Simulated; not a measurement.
Entries from a set of simulations; values are calculated unless marked as measured.

## Phonon-limited resistivity of Sr (Fm-3m)

Symmetry: Fm-3m, No. 225, cubic system. Conventional cell: a = 6.021 Å, b = 6.021 Å, c = 6.021 Å, α = 90.00°, β = 90.00°, γ = 90.00°. Nearest to Sr lie 12 Sr at 4.26 Å.

| Property | Result |
| --- | --- |
| method | DFT PBE, scalar-relativistic, plane waves, PAW |
| program | unnamed code |
| settings of one run | cutoff 420 eV, 12×12×12 k-mesh, Methfessel-Paxton occupations, smearing width 0.2 eV, 16×16×16 scattering mesh, 4×4×4 q-mesh |
| cost | 7 runs, 4.4 min in all on 4 threads of Arm Neoverse V1, shared host (the runs of this entry) |
| notes | The program’s warnings: eigensolver not converged. The resistivity is not converged: the component that moves most changes by 27 % between the two finest meshes at 300 K. In the run quoted no mode is imaginary at the wavevectors of the 4×4×4 mesh; wavevectors off that mesh are interpolated. Only scattering by harmonic phonons counts; impurities, grain boundaries and thermal expansion are left out. |
| run | PBE, q 4×4×4, k 12×12×12, scattering 16×16×16 |
| coupling constant λ | 0.149 |
| log mean phonon energy ħω_log | 6.58 meV |
| states at the Fermi level | 1.19 states/eV/spin/cell |
| resistivity at 300 K | 21.5 μΩ cm |
| Drude plasma energy | 2.44 eV |
| resistivity times mean free path | 27.4 × 10⁻¹⁶ Ω m² |
| change between its two finest scattering meshes | λ 28 %, resistivity at 300 K 27 % |
| time of that run | 3.5 min |

On the last rung that gave a resistivity at the base settings (q 4×4×4, k 12×12×12, scattering 16×16×16), Sr (Fm-3m) has λ = 0.15 and a phonon-limited resistivity of 21.5 μΩ cm at 300 K. The Sommerfeld coefficient follows from γ = (π²/3) k_B² N(E_F)(1 + λ) with both spins counted, 6.43 with the factor and 5.60 without (mJ/(mol K²), run with q 4×4×4, k 12×12×12, scattering 16×16×16).

[Hosts, paths, dates, database ids (printed as entryN), source tags and the programs' standing remarks are cut or masked in the printed files.]
